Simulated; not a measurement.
# GaN (P6_3mc): Se_N, q = 0

Aim: the structure, spin and electronic states of Se_N in GaN (P6_3mc) with charge 0. The model is a cell of 72 host atoms with 1 N taken out and 1 Se put in.

Method: plane-wave PAW DFT, r2SCAN; relaxation and single points of a defect supercell.

**1. Set-up**

The cell holds 72 atoms: 36 Ga, 35 N and 1 Se. Cell: a = 9.550 Å, b = 9.550 Å, c = 10.368 Å, α = 90.0°, β = 90.0°, γ = 120.0°. It derives from GaN (space group P6_3mc). Nearest the centre at fractional (0.556, 0.444, 0.438): Se35 at 0.00 Å, Ga26 at 1.95 Å, Ga58 at 1.95 Å, Ga34 at 1.95 Å, Ga33 at 1.95 Å, N28 at 3.18 Å, N32 at 3.18 Å, N60 at 3.18 Å.

Structure file:

```xyz
72
Lattice="9.5498 0.0000 0.0000 -4.7749 8.2704 0.0000 0.0000 0.0000 10.3677" Properties=species:S:1:pos:R:3 pbc="T T T"
Ga    1.5916    0.9189    2.5873
Ga    0.0000    1.8379    5.1792
N     1.5916    0.9189    4.5405
N     0.0000    1.8379    1.9486
Ga    1.5916    0.9189    7.7711
Ga    0.0000    1.8379   10.3630
N     1.5916    0.9189    9.7243
N     0.0000    1.8379    7.1324
Ga    0.0000    3.6757    2.5873
Ga   -1.5916    4.5947    5.1792
N     0.0000    3.6757    4.5405
N    -1.5916    4.5947    1.9486
Ga    0.0000    3.6757    7.7711
Ga   -1.5916    4.5947   10.3630
N     0.0000    3.6757    9.7243
N    -1.5916    4.5947    7.1324
Ga   -1.5916    6.4325    2.5873
Ga   -3.1833    7.3515    5.1792
N    -1.5916    6.4325    4.5405
N    -3.1833    7.3515    1.9486
Ga   -1.5916    6.4325    7.7711
Ga   -3.1833    7.3515   10.3630
N    -1.5916    6.4325    9.7243
N    -3.1833    7.3515    7.1324
Ga    4.7749    0.9189    2.5873
Ga    3.1833    1.8379    5.1792
N     4.7749    0.9189    4.5405
N     3.1833    1.8379    1.9486
Ga    4.7749    0.9189    7.7711
Ga    3.1833    1.8379   10.3630
N     4.7749    0.9189    9.7243
N     3.1833    1.8379    7.1324
Ga    3.1833    3.6757    2.5873
Ga    1.5916    4.5947    5.1792
Se    3.1833    3.6757    4.5405
N     1.5916    4.5947    1.9486
Ga    3.1833    3.6757    7.7711
Ga    1.5916    4.5947   10.3630
N     3.1833    3.6757    9.7243
N     1.5916    4.5947    7.1324
Ga    1.5916    6.4325    2.5873
Ga    0.0000    7.3515    5.1792
N     1.5916    6.4325    4.5405
N     0.0000    7.3515    1.9486
Ga    1.5916    6.4325    7.7711
Ga    0.0000    7.3515   10.3630
N     1.5916    6.4325    9.7243
N     0.0000    7.3515    7.1324
Ga    7.9582    0.9189    2.5873
Ga    6.3665    1.8379    5.1792
N     7.9582    0.9189    4.5405
N     6.3665    1.8379    1.9486
Ga    7.9582    0.9189    7.7711
Ga    6.3665    1.8379   10.3630
N     7.9582    0.9189    9.7243
N     6.3665    1.8379    7.1324
Ga    6.3665    3.6757    2.5873
Ga    4.7749    4.5947    5.1792
N     6.3665    3.6757    4.5405
N     4.7749    4.5947    1.9486
Ga    6.3665    3.6757    7.7711
Ga    4.7749    4.5947   10.3630
N     6.3665    3.6757    9.7243
N     4.7749    4.5947    7.1324
Ga    4.7749    6.4325    2.5873
Ga    3.1833    7.3515    5.1792
N     4.7749    6.4325    4.5405
N     3.1833    7.3515    1.9486
Ga    4.7749    6.4325    7.7711
Ga    3.1833    7.3515   10.3630
N     4.7749    6.4325    9.7243
N     3.1833    7.3515    7.1324
```

The host's dielectric constants go in as inputs: (5.83, 5.83, 6.02) for the electrons alone, (10.10, 10.10, 11.19) with the ions, computed on the host (DFPT, PBEsol, on the r2SCAN cell), and a cell off the functional's own equilibrium shifts the ionic part.

The cell's shortest repeat is 9.5 Å.

The total moment is held at 1 μB.

**2. Relaxing the atoms, r2SCAN**

Random displacements of about 0.05 Å break the site symmetry at the start, so that the relaxation can reach a distorted minimum if there is one. Forces are taken at one point at (¼, ¼, ¼). The electron count is odd, so at least one spin is unpaired; this run locks the moment at 1 μB.

Contents of q0_M1.relax/input.yaml:

```yaml
crystal:
  lattice:
    - [3.18327254, 0.0, 0.0]
    - [-1.59163627, 2.75679489, 0.0]
    - [0.0, 0.0, 5.18383161]
  atoms:
    - { symbol: Ga, position: [0.66666667, 0.33333333, 0.49910624] }
    - { symbol: Ga, position: [0.33333333, 0.66666667, 0.99910624] }
    - { symbol: "N", position: [0.66666667, 0.33333333, 0.87589376] }
    - { symbol: "N", position: [0.33333333, 0.66666667, 0.37589376] }
  supercell: [3, 3, 2]
  defects: [{ substitution: { at: 34, symbol: Se } }]
basis:
  ecutwfc: 500
  xc_grid: 2
hamiltonian:
  xc: r2scan
  pseudopotentials: { kind: paw, paw: { folder: soft_1 } }
kpoints:
  mp_grid: { grid: [1, 1, 1], shift: [0.25, 0.25, 0.25] }
magnetization:
  spin_polarized: true
  initial_magnetization: 1
  spin_locking: { lock_magnetization: hard }
scf:
  occupations: { method: fixed }
  max_iter: 100
output:
  forces: true
  charged_corrections: { epsilon: [5.83, 5.83, 6.02], static_epsilon: [10.1, 10.1, 11.19] }
relax:
  f_tol: 0.02
  max_steps: 80
  random_displacement: { amplitude: 0.05, seed: 8572 }
checkpoint:
  write: "../q0_M1.relax.run"
  compress: false
  write_wavefunctions: true
  write_every: 100000
```

On the command line:

```
$ dft run input.yaml --threads 8 --pin off --max-ram 15073MiB --backend cpu --events-out ev --progress --plain --runs-dir out
```

Numbers of over 12 decimals in the logs are rounded to 6 here.

Log:

```text
[... repeated set-up lines and file paths are left out, and long positions are rounded to six places ...]
Warning: This run holds its total moment fixed (magnetization.spin_locking.lock_magnetization: hard) and mixes its density by anderson or broyden (scf.mixing.algorithm, typed or taken by auto). [...]
Engine: dft, aarch64-unknown-linux-gnu
Pseudopotentials: kind: paw
Pseudopotential: Ga, paw, valence charge 13, recommended cutoff 500 eV (meta_gga), soft_1/Ga.paw
Pseudopotential: N, paw, valence charge 5, recommended cutoff 500 eV (meta_gga), soft_1/N.paw
Pseudopotential: Se, paw, valence charge 16, recommended cutoff 500 eV (meta_gga), soft_1/Se.paw
Functional definition: r2SCAN
  parameter k0 = 0.174
  parameter k1 = 0.065
  parameter a1 = 4.9479
  exchange = r2scan_x(k0 = k0, k1 = k1, a1 = a1)
  correlation = r2scan_c
Crystal: 72 atoms, lattice volume = 818.845 Å³
Basis set: ecut = 500 eV, 20899 PW (Γ), exchange–correlation on 144×144×160 points (8 copies of the dense FFT grid, shifted against one another)
Bands: 402, of which v1, the nominal top of the filled ones, is band 330 counted from 1 (329 counted from 0)
Symmetry: 1 space group operations
k-points: 1
Non-local potential: Ga, projectors of the file, l = 0: 2, l = 1: 2, l = 2: 3, l = 3: 1
Non-local potential: N, projectors of the file, l = 0: 2, l = 1: 2, l = 2: 1
Non-local potential: Se, projectors of the file, l = 0: 2, l = 1: 2, l = 2: 3, l = 3: 1
PAW form: soft (Blöchl's): semilocal exchange-correlation on the pseudo side does not see the compensation charge
PAW frozen core: Ga, regenerated for the run's functional (the file was generated under x = pbe(κ = 0.804, μ = 0.219515), c = pbe(β = 0.066725))
PAW frozen core: N, regenerated for the run's functional (the file was generated under x = pbe(κ = 0.804, μ = 0.219515), c = pbe(β = 0.066725))
PAW frozen core: Se, regenerated for the run's functional (the file was generated under x = pbe(κ = 0.804, μ = 0.219515), c = pbe(β = 0.066725))
PAW one-centre angular grid: Ga, 590 points (default); XC on 160 Gauss nodes
PAW one-centre angular grid: N, 302 points (default); XC on 160 Gauss nodes
PAW one-centre angular grid: Se, 590 points (default); XC on 160 Gauss nodes
Initial density: superposition of atomic densities (chi_scale 0.1, normalization cell, long waves kept (reshape's long-wave potential 0.14 eV rms))
Starting moments: Σ|m| = 1 μB on 72 of 72 sites
Initial wavefunctions: pseudopotential atomic-orbital guess
Functional: x = r2scan, c = r2scan; τ floored in thin density (d = 2e-4 eV/Å³)
SCF iter   1: F=—  HF=-155448.813511 eV  |F-HF|=—  |Δ(HF+E_count)|=         —  Δρ=5.80e-2 (↑5.64e-2 ↓5.80e-2)  dr2=8.77e1  dr2_τ=2.54e0  dr2_m=2.07e-2  M=1.000 μB ∫|m|=1.036 μB  β_m=1.20  ethr=3.10e-3  ⟨swp⟩=4.0  Hψ=2154  notcnv=0  defer=140
preconditioner: auto → Resta (q_TF=auto, 2.631 Å⁻¹)  ε∞=4.4  [insulator: Δε(μ)=0.746 eV  Ē_g=17.931 eV  n_scr=236 (ndim 8)  ℏωp=33.1 eV  f_vac=0.000  ε∞_Penn≈4.4]
spin=Collinear: Resta preconditioning applied to the charge; magnetization (m = ρ↑ − ρ↓) channel mixes plain (no charge-response kernel on spin).
SCF iter   2: F=—  HF=-155434.495749 eV  |F-HF|=—  |Δ(HF+E_count)|=    1.43e1  Δρ=3.66e-2 (↑3.66e-2 ↓3.61e-2)  dr2=3.11e1  dr2_τ=1.29e-1  dr2_m=6.69e-4  M=1.000 μB ∫|m|=1.093 μB  β_m=1.20  ethr=3.10e-3  ⟨swp⟩=2.0  Hψ=1506  notcnv=0  defer=134  κ⁻¹=1.0e0(r=1)
SCF iter   3: F=—  HF=-155432.034968 eV  |F-HF|=—  |Δ(HF+E_count)|=    2.46e0  Δρ=1.69e-2 (↑1.66e-2 ↓1.69e-2)  dr2=5.02e0  dr2_τ=2.91e-2  dr2_m=9.48e-4  M=1.000 μB ∫|m|=1.121 μB  β_m=1.20  ethr=3.10e-3  ⟨swp⟩=3.0  Hψ=2200  notcnv=0  defer=134  κ⁻¹=7.5e-2(r=2)
SCF iter   4: F=—  HF=-155432.007124 eV  |F-HF|=—  |Δ(HF+E_count)|=   2.78e-2  Δρ=9.41e-3 (↑9.41e-3 ↓9.25e-3)  dr2=1.59e0  dr2_τ=1.51e-2  dr2_m=2.43e-4  M=1.000 μB ∫|m|=1.115 μB  β_m=1.20  ethr=7.62e-4  ⟨swp⟩=2.0  Hψ=687  notcnv=0  defer=134  κ⁻¹=9.9e-3(r=3)
SCF iter   5: F=—  HF=-155431.915439 eV  |F-HF|=—  |Δ(HF+E_count)|=   9.17e-2  Δρ=2.32e-3 (↑2.32e-3 ↓1.98e-3)  dr2=7.73e-2  dr2_τ=4.52e-4  dr2_m=4.63e-4  M=1.000 μB ∫|m|=1.109 μB  β_m=1.20  ethr=2.41e-4  ⟨swp⟩=2.0  Hψ=886  notcnv=0  defer=137  κ⁻¹=1.5e-4(r=4)
SCF iter   6: F=—  HF=-155431.952561 eV  |F-HF|=—  |Δ(HF+E_count)|=   3.71e-2  Δρ=1.77e-3 (↑1.48e-3 ↓1.77e-3)  dr2=3.48e-2  dr2_τ=2.19e-4  dr2_m=3.01e-4  M=1.000 μB ∫|m|=1.119 μB  β_m=1.20  ethr=1.17e-5  ⟨swp⟩=2.5  Hψ=1436  notcnv=0  defer=141  κ⁻¹=1.5e-4(r=5)
SCF iter   7: F=—  HF=-155431.977599 eV  |F-HF|=—  |Δ(HF+E_count)|=   2.50e-2  Δρ=3.67e-4 (↑3.67e-4 ↓3.12e-4)  dr2=2.01e-3  dr2_τ=2.34e-5  dr2_m=2.32e-5  M=1.000 μB ∫|m|=1.119 μB  β_m=1.20  ethr=5.28e-6  ⟨swp⟩=2.0  Hψ=1334  notcnv=0  defer=141  κ⁻¹=1.5e-5(r=6)
SCF iter   8: F=—  HF=-155431.978021 eV  |F-HF|=—  |Δ(HF+E_count)|=   4.21e-4  Δρ=1.79e-4 (↑1.79e-4 ↓1.73e-4)  dr2=5.16e-4  dr2_τ=7.05e-6  dr2_m=2.05e-6  M=1.000 μB ∫|m|=1.113 μB  β_m=1.20  ethr=3.05e-7  ⟨swp⟩=2.0  Hψ=1403  notcnv=0  defer=141  κ⁻¹=5.0e-6(r=7)
SCF iter   9: F=—  HF=-155431.978711 eV  |F-HF|=—  |Δ(HF+E_count)|=   6.91e-4  Δρ=8.16e-5 (↑7.66e-5 ↓8.16e-5)  dr2=7.91e-5  dr2_τ=9.53e-7  dr2_m=7.49e-7  M=1.000 μB ∫|m|=1.114 μB  β_m=1.20  ethr=7.84e-8  ⟨swp⟩=2.0  Hψ=1335  notcnv=0  defer=141  κ⁻¹=9.1e-7(r=8)
SCF iter  10: F=—  HF=-155431.978998 eV  |F-HF|=—  |Δ(HF+E_count)|=   2.87e-4  Δρ=4.28e-5 (↑4.28e-5 ↓3.96e-5)  dr2=2.23e-5  dr2_τ=2.13e-7  dr2_m=1.24e-7  M=1.000 μB ∫|m|=1.115 μB  β_m=1.20  ethr=1.20e-8  ⟨swp⟩=2.0  Hψ=1335  notcnv=0  defer=141  κ⁻¹=4.6e-7(r=8)
SCF iter  11: F=-155431.979055 eV  HF=-155431.979049 eV  |F-HF|=6.67e-6  |Δ(HF+E_count)|=   5.05e-5  Δρ=2.40e-5 (↑2.28e-5 ↓2.40e-5)  dr2=8.30e-6  dr2_τ=6.13e-8  dr2_m=2.49e-8  M=1.000 μB ∫|m|=1.115 μB  ethr=1.52e-9  ⟨swp⟩=3.0  Hψ=2130  notcnv=0
SCF 1 converged in 11 iterations: F = -155431.979055 eV  dr2 = 8.30e-6
  greatest PAW one-centre occupation: 1.000 electrons in one spin orbital (limit 2), on the Se atom at site 34 (counted from 0), in its partial waves of l = 2
relax step   1: F+E_penalty+E_count = -155431.97905526 eV  Δ(F+E_penalty+E_count) = +0.000e0 eV  max|allowed force component| = 1.354e1 eV/Å  Δτ_max = 0.0000 Å  (11 SCF iters, dr2 threshold 1.00e-5 eV, accepted)
[... the SCF cycles and remarks between the steps are left out from here to the last step ...]
relax step   2: F+E_penalty+E_count = -155438.17541092 eV  Δ(F+E_penalty+E_count) = -6.196e0 eV  max|allowed force component| = 4.379e0 eV/Å  Δτ_max = 0.1978 Å  (8 SCF iters, dr2 threshold 1.00e-4 eV, accepted)
relax step   3: F+E_penalty+E_count = -155440.34736948 eV  Δ(F+E_penalty+E_count) = -2.172e0 eV  max|allowed force component| = 9.904e-1 eV/Å  Δτ_max = 0.2000 Å  (8 SCF iters, dr2 threshold 1.00e-4 eV, accepted)
relax step   4: F+E_penalty+E_count = -155440.45710076 eV  Δ(F+E_penalty+E_count) = -1.097e-1 eV  max|allowed force component| = 1.953e-1 eV/Å  Δτ_max = 0.0551 Å  (7 SCF iters, dr2 threshold 6.13e-5 eV, accepted)
relax step   5: F+E_penalty+E_count = -155440.45942924 eV  Δ(F+E_penalty+E_count) = -2.328e-3 eV  max|allowed force component| = 2.380e-2 eV/Å  Δτ_max = 0.0071 Å  (6 SCF iters, dr2 threshold 2.38e-6 eV, accepted)
SCF iter   1: F=—  HF=-155440.458490 eV  |F-HF|=—  |Δ(HF+E_count)|=         —  Δρ=2.22e-4 (↑2.11e-4 ↓2.22e-4)  dr2=5.62e-4  dr2_τ=3.58e-4  dr2_m=9.63e-7  M=1.000 μB ∫|m|=1.119 μB  β_m=1.20  ethr=1.05e-6  ⟨swp⟩=4.0  Hψ=1817  notcnv=0  defer=141
SCF iter   2: F=—  HF=-155440.458945 eV  |F-HF|=—  |Δ(HF+E_count)|=   4.55e-4  Δρ=1.54e-4 (↑1.54e-4 ↓1.52e-4)  dr2=2.55e-4  dr2_τ=5.34e-7  dr2_m=5.24e-8  M=1.000 μB ∫|m|=1.119 μB  β_m=1.20  ethr=8.52e-8  ⟨swp⟩=2.0  Hψ=1529  notcnv=0  defer=139  κ⁻¹=1.0e0(r=1)
SCF iter   3: F=—  HF=-155440.458910 eV  |F-HF|=—  |Δ(HF+E_count)|=   3.52e-5  Δρ=7.94e-5 (↑7.71e-5 ↓7.94e-5)  dr2=6.98e-5  dr2_τ=2.59e-7  dr2_m=2.98e-8  M=1.000 μB ∫|m|=1.119 μB  β_m=1.20  ethr=3.87e-8  ⟨swp⟩=2.0  Hψ=1057  notcnv=0  defer=134  κ⁻¹=1.2e-1(r=2)
SCF iter   4: F=—  HF=-155440.459429 eV  |F-HF|=—  |Δ(HF+E_count)|=   5.19e-4  Δρ=1.56e-5 (↑1.56e-5 ↓1.56e-5)  dr2=6.56e-6  dr2_τ=2.95e-8  dr2_m=1.30e-8  M=1.000 μB ∫|m|=1.119 μB  β_m=1.20  ethr=1.06e-8  ⟨swp⟩=2.0  Hψ=1329  notcnv=0  defer=134  κ⁻¹=2.6e-3(r=3)
SCF iter   5: F=—  HF=-155440.459432 eV  |F-HF|=—  |Δ(HF+E_count)|=   3.53e-6  Δρ=9.47e-6 (↑9.47e-6 ↓9.18e-6)  dr2=2.25e-6  dr2_τ=7.63e-9  dr2_m=1.55e-8  M=1.000 μB ∫|m|=1.119 μB  β_m=1.20  ethr=9.95e-10  ⟨swp⟩=2.0  Hψ=1323  notcnv=0  defer=134  κ⁻¹=1.1e-3(r=4)
SCF iter   6: F=—  HF=-155440.459433 eV  |F-HF|=—  |Δ(HF+E_count)|=   9.20e-7  Δρ=4.40e-6 (↑4.01e-6 ↓4.40e-6)  dr2=4.57e-7  dr2_τ=2.48e-9  dr2_m=5.42e-9  M=1.000 μB ∫|m|=1.119 μB  β_m=1.20  ethr=3.42e-10  ⟨swp⟩=2.0  Hψ=1249  notcnv=0  defer=134  κ⁻¹=5.0e-4(r=5)
SCF iter   7: F=—  HF=-155440.459433 eV  |F-HF|=—  |Δ(HF+E_count)|=   5.06e-8  Δρ=1.14e-6 (↑1.14e-6 ↓1.13e-6)  dr2=3.54e-8  dr2_τ=1.97e-10  dr2_m=7.90e-10  M=1.000 μB ∫|m|=1.119 μB  β_m=1.20  ethr=1.52e-11  ⟨swp⟩=2.0  Hψ=2141  notcnv=0  κ⁻¹=8.7e-5(r=6)
SCF iter   8: F=-155440.459433 eV  HF=-155440.459433 eV  |F-HF|=4.10e-8  |Δ(HF+E_count)|=   3.21e-8  Δρ=8.00e-7 (↑8.00e-7 ↓7.85e-7)  dr2=1.57e-8  dr2_τ=7.53e-11  dr2_m=2.33e-11  M=1.000 μB ∫|m|=1.119 μB  ethr=5.38e-12  ⟨swp⟩=3.0  Hψ=2109  notcnv=0
SCF 6 converged in 8 iterations: F = -155440.459433 eV  dr2 = 1.57e-8
relax step   6: F+E_penalty+E_count = -155440.45943303 eV  Δ(F+E_penalty+E_count) = -3.795e-6 eV  max|allowed force component| = 1.808e-2 eV/Å  Δτ_max = 0.0052 Å  (8 SCF iters, accepted)
NSCF: frozen V_eff on 1 k-points
the band table was solved once a step of the walk had ended and its energy, with any forces and stress, was formed, with the checks that follow a solve (3027 applications of the Hamiltonian). They found nothing against the state; [...]
iter 1 solved again at ethr=2.38e-12 eV; its pass at ethr=3.10e-3 eV (dr2=1.57e-8 eV) is discarded
SCF iter   1: F=—  HF=-155440.459433 eV  |F-HF|=—  |Δ(HF+E_count)|=         —  Δρ=8.00e-7 (↑8.00e-7 ↓7.85e-7)  dr2=1.57e-8  dr2_τ=7.52e-11  dr2_m=2.33e-11  M=1.000 μB ∫|m|=1.119 μB  β_m=1.20  ethr=2.38e-12  ⟨swp⟩=2.0  Hψ=2805  notcnv=0
SCF iter   2: F=-155440.459433 eV  HF=-155440.459433 eV  |F-HF|=2.32e-8  |Δ(HF+E_count)|=   2.28e-8  Δρ=6.41e-7 (↑6.36e-7 ↓6.41e-7)  dr2=9.46e-9  dr2_τ=4.31e-11  dr2_m=1.07e-12  M=1.000 μB ∫|m|=1.119 μB  ethr=2.38e-12  ⟨swp⟩=2.0  Hψ=1471  notcnv=0
SCF 7 converged in 2 iterations: F = -155440.459433 eV  dr2 = 9.46e-9
NSCF: frozen V_eff on 1 k-points
the band table was solved once a step of the walk had ended and its energy, with any forces and stress, was formed, with the checks that follow a solve (2240 applications of the Hamiltonian). They found nothing against the state; [...]
SCF converged after 2 iterations
Stability not checked: this state was not tested for a lower state beside it, because the mixer in use, unlike msr1, does not test its closes by its own steps (another_mixer; see scf.mixing.algorithm and scf.lower_state_search)
Magnetization: 1.0000 μB (330.0000 up, 329.0000 down)
Absolute magnetization: 1.0850 μB (∫|ρ↑−ρ↓|, with the PAW one-centre terms)
Spin contamination: 0.0005 ħ² per cell (⟨S²⟩ above its minimum at these occupations)
Per-site moments (μB) at R_I (Å): [(0.00224151, 0.799737), (0.00280561, 0.799549), (0.014020, 0.785010), [... 69 left out ...]
Free energy (F): -155440.459433 eV
Harris-Foulkes:  -155440.459433 eV  (|F-HF|=2.32e-8)
Internal energy: -155440.459433 eV  (E = F + TS)
E sigma→0 (E₀):  -155440.459433 eV
Fermi energy:    13.484922 (↑ 13.484922, ↓ 9.436424) eV
--- Per-component energies (eV) ---
  E_band       = -767.019243
  E_kinetic    = 8668.966276
  E_local      = -52858.510094  (includes V_loc(G=0)·N_el)
  E_nonlocal   = -2300.880530
  E_hartree    = 33480.450325
  E_xc         = -4207.173530
  E_vxc        = -5075.090532  (∫ρ·V_xc dr)
  E_paw        = -79094.317748  (= ΣΔE_a)
  E_vpaw       = -16438.107964  (= ΣTr[D̂ρ^β])
  E_aug_tail   = 0.000940  (compensation charges beyond the density's cutoff)
  E_vtau       = 275.701972  (kinetic-family band-sum trace: ∫τ·v_τ [+ j·A + Jᵃ·Aᵃ] dr)
  E_ewald      = -59102.685193
  E_core_change = -26.309880  (= ΣΔE_core)
  E_smearing   = -0.000000  (= −TS)
  E_closure    = -0.000000  (closes the sum)
  Σ components = -155440.459433   (vs F -155440.459433, Δ=0.00e0)
--- Forces (eV/Å), atoms counted from 1 ---
  atom   1  Ga     0.00468947     0.00026757     0.00244923
  atom   2  Ga     0.00246670     0.00210672     0.00530927
  [... 23 atoms left out ...]
  atom  26  Ga    -0.00867818     0.01306998     0.00852527
  [... 1 atom left out ...]
  atom  28  N     -0.00822589    -0.00376800    -0.00807179
  [... 3 atoms left out ...]
  atom  32  N     -0.00448625    -0.01417108     0.01091887
  atom  33  Ga    -0.00145250    -0.00113456     0.01010592
  atom  34  Ga     0.01079084    -0.01145374     0.00796544
  atom  35  Se     0.01171916     0.00021851    -0.01801171
  atom  36  N      0.00100484    -0.00625126    -0.00501973
  [... 21 atoms left out ...]
  atom  58  Ga    -0.01200008    -0.00032036     0.00809868
  [... 1 atom left out ...]
  atom  60  N      0.00532155     0.00654482    -0.00438468
  [... 3 atoms left out ...]
  atom  64  N      0.00775127     0.00808025    -0.00109543
  [... 8 atoms left out ...]
  max |Σ_I F_I| component: 6.80e-3 eV/Å
--- Band table (eV) ---
  k-point 0 ↑: bands = ["-37.9295", "-37.9283", "-37.9223", "-37.9169", [... 394 left out ...] "18.8581", "18.9841", "19.0507", "19.1649"]
  k-point 0 ↓: bands = ["-37.9285", "-37.9272", "-37.9217", "-37.9160", [... 394 left out ...] "18.8984", "19.0236", "19.0834", "19.2019"]
--- Relaxed structure (6 steps of the walk, 6 accepted, 0 SCFs on fresh bases) ---
  F+E_penalty+E_count = -155440.45943303 eV   max|allowed force component| = 1.808e-2 eV/Å
  atoms:
    - { symbol: Ga, position: [0.222144, 0.110225, 0.248185] }
    - { symbol: Ga, position: [0.110169, 0.221646, 0.500190] }
    [... 23 atoms left out ...]
    - { symbol: Ga, position: [0.425031, 0.183752, 0.512109] }
    [... 1 atom left out ...]
    - { symbol: N, position: [0.441668, 0.216223, 0.180744] }
    [... 3 atoms left out ...]
    - { symbol: N, position: [0.442182, 0.217599, 0.694653] }
    - { symbol: Ga, position: [0.555825, 0.444102, 0.209213] }
    - { symbol: Ga, position: [0.424770, 0.574827, 0.512080] }
    - { symbol: Se, position: [0.555847, 0.444604, 0.434300] }
    - { symbol: N, position: [0.441887, 0.558196, 0.180775] }
    [... 21 atoms left out ...]
    - { symbol: Ga, position: [0.816822, 0.575036, 0.512222] }
    [... 1 atom left out ...]
    - { symbol: N, position: [0.783718, 0.558281, 0.180558] }
    [... 3 atoms left out ...]
    - { symbol: N, position: [0.782200, 0.557550, 0.694634] }
    [... 8 atoms left out ...]
```

Wall time 4 min (8 threads of Arm Neoverse V2, shared host); peak memory 5.1 GiB.

The steps of the relaxation:

| step | energy less that of the first step (eV) | largest force component (eV/Å) |
| --- | --- | --- |
| 1 | 0.0000 | 13.5402 |
| 2 | -6.1964 | 4.3794 |
| 3 | -8.3683 | 0.9904 |
| 4 | -8.4780 | 0.1953 |
| 5 | -8.4804 | 0.0238 |
| 6 | -8.4804 | 0.0181 |

The atoms that moved most (Å, from the sites as typed, ahead of the random displacement):

| atom | dx | dy | dz | length |
| --- | --- | --- | --- | --- |
| Ga33 | 0.003 | -0.001 | -0.417 | 0.417 |
| Ga34 | -0.281 | 0.161 | 0.131 | 0.349 |
| Ga58 | 0.279 | 0.163 | 0.132 | 0.349 |
| Ga26 | -0.003 | -0.317 | 0.131 | 0.343 |
| N60 | 0.043 | 0.024 | -0.076 | 0.090 |
| N28 | 0.001 | -0.048 | -0.074 | 0.088 |
| N36 | -0.038 | 0.023 | -0.073 | 0.086 |
| N32 | 0.000 | -0.037 | 0.070 | 0.079 |

The largest force component ends at 0.0181 eV/Å, within the tolerance of 0.02 eV/Å. The energy fell by 8.48 eV, counted from the randomly displaced start.

Neighbours of Se35 at the end:

| atom | distance (Å) |
| --- | --- |
| Ga26 | 2.303 |
| Ga58 | 2.305 |
| Ga34 | 2.307 |
| Ga33 | 2.334 |
| N67 | 3.223 |
| N43 | 3.225 |
| N59 | 3.225 |
| N27 | 3.226 |
| N11 | 3.228 |
| N3 | 3.228 |
| N36 | 3.233 |
| N60 | 3.236 |
| N28 | 3.237 |
| Ga37 | 3.259 |
| N40 | 3.285 |
| N64 | 3.285 |

(Part 1 of 2 ends here.)

[Logs are printed without paths, hosts, clocks, repeated set-up lines and the standing remarks that a program may print on its own settings, such as how far it seeks lower states.]

[Hosts, paths, dates, database ids (printed as entryN), source tags and the programs' standing remarks are cut or masked in the printed files.]

[A defect's name tells the site on which it was built; relaxed atoms can leave that site.]

[For some hosts the program warned that the k-mesh of the response run may be too coarse for force constants and the static dielectric constant; such warnings are not shown here.]
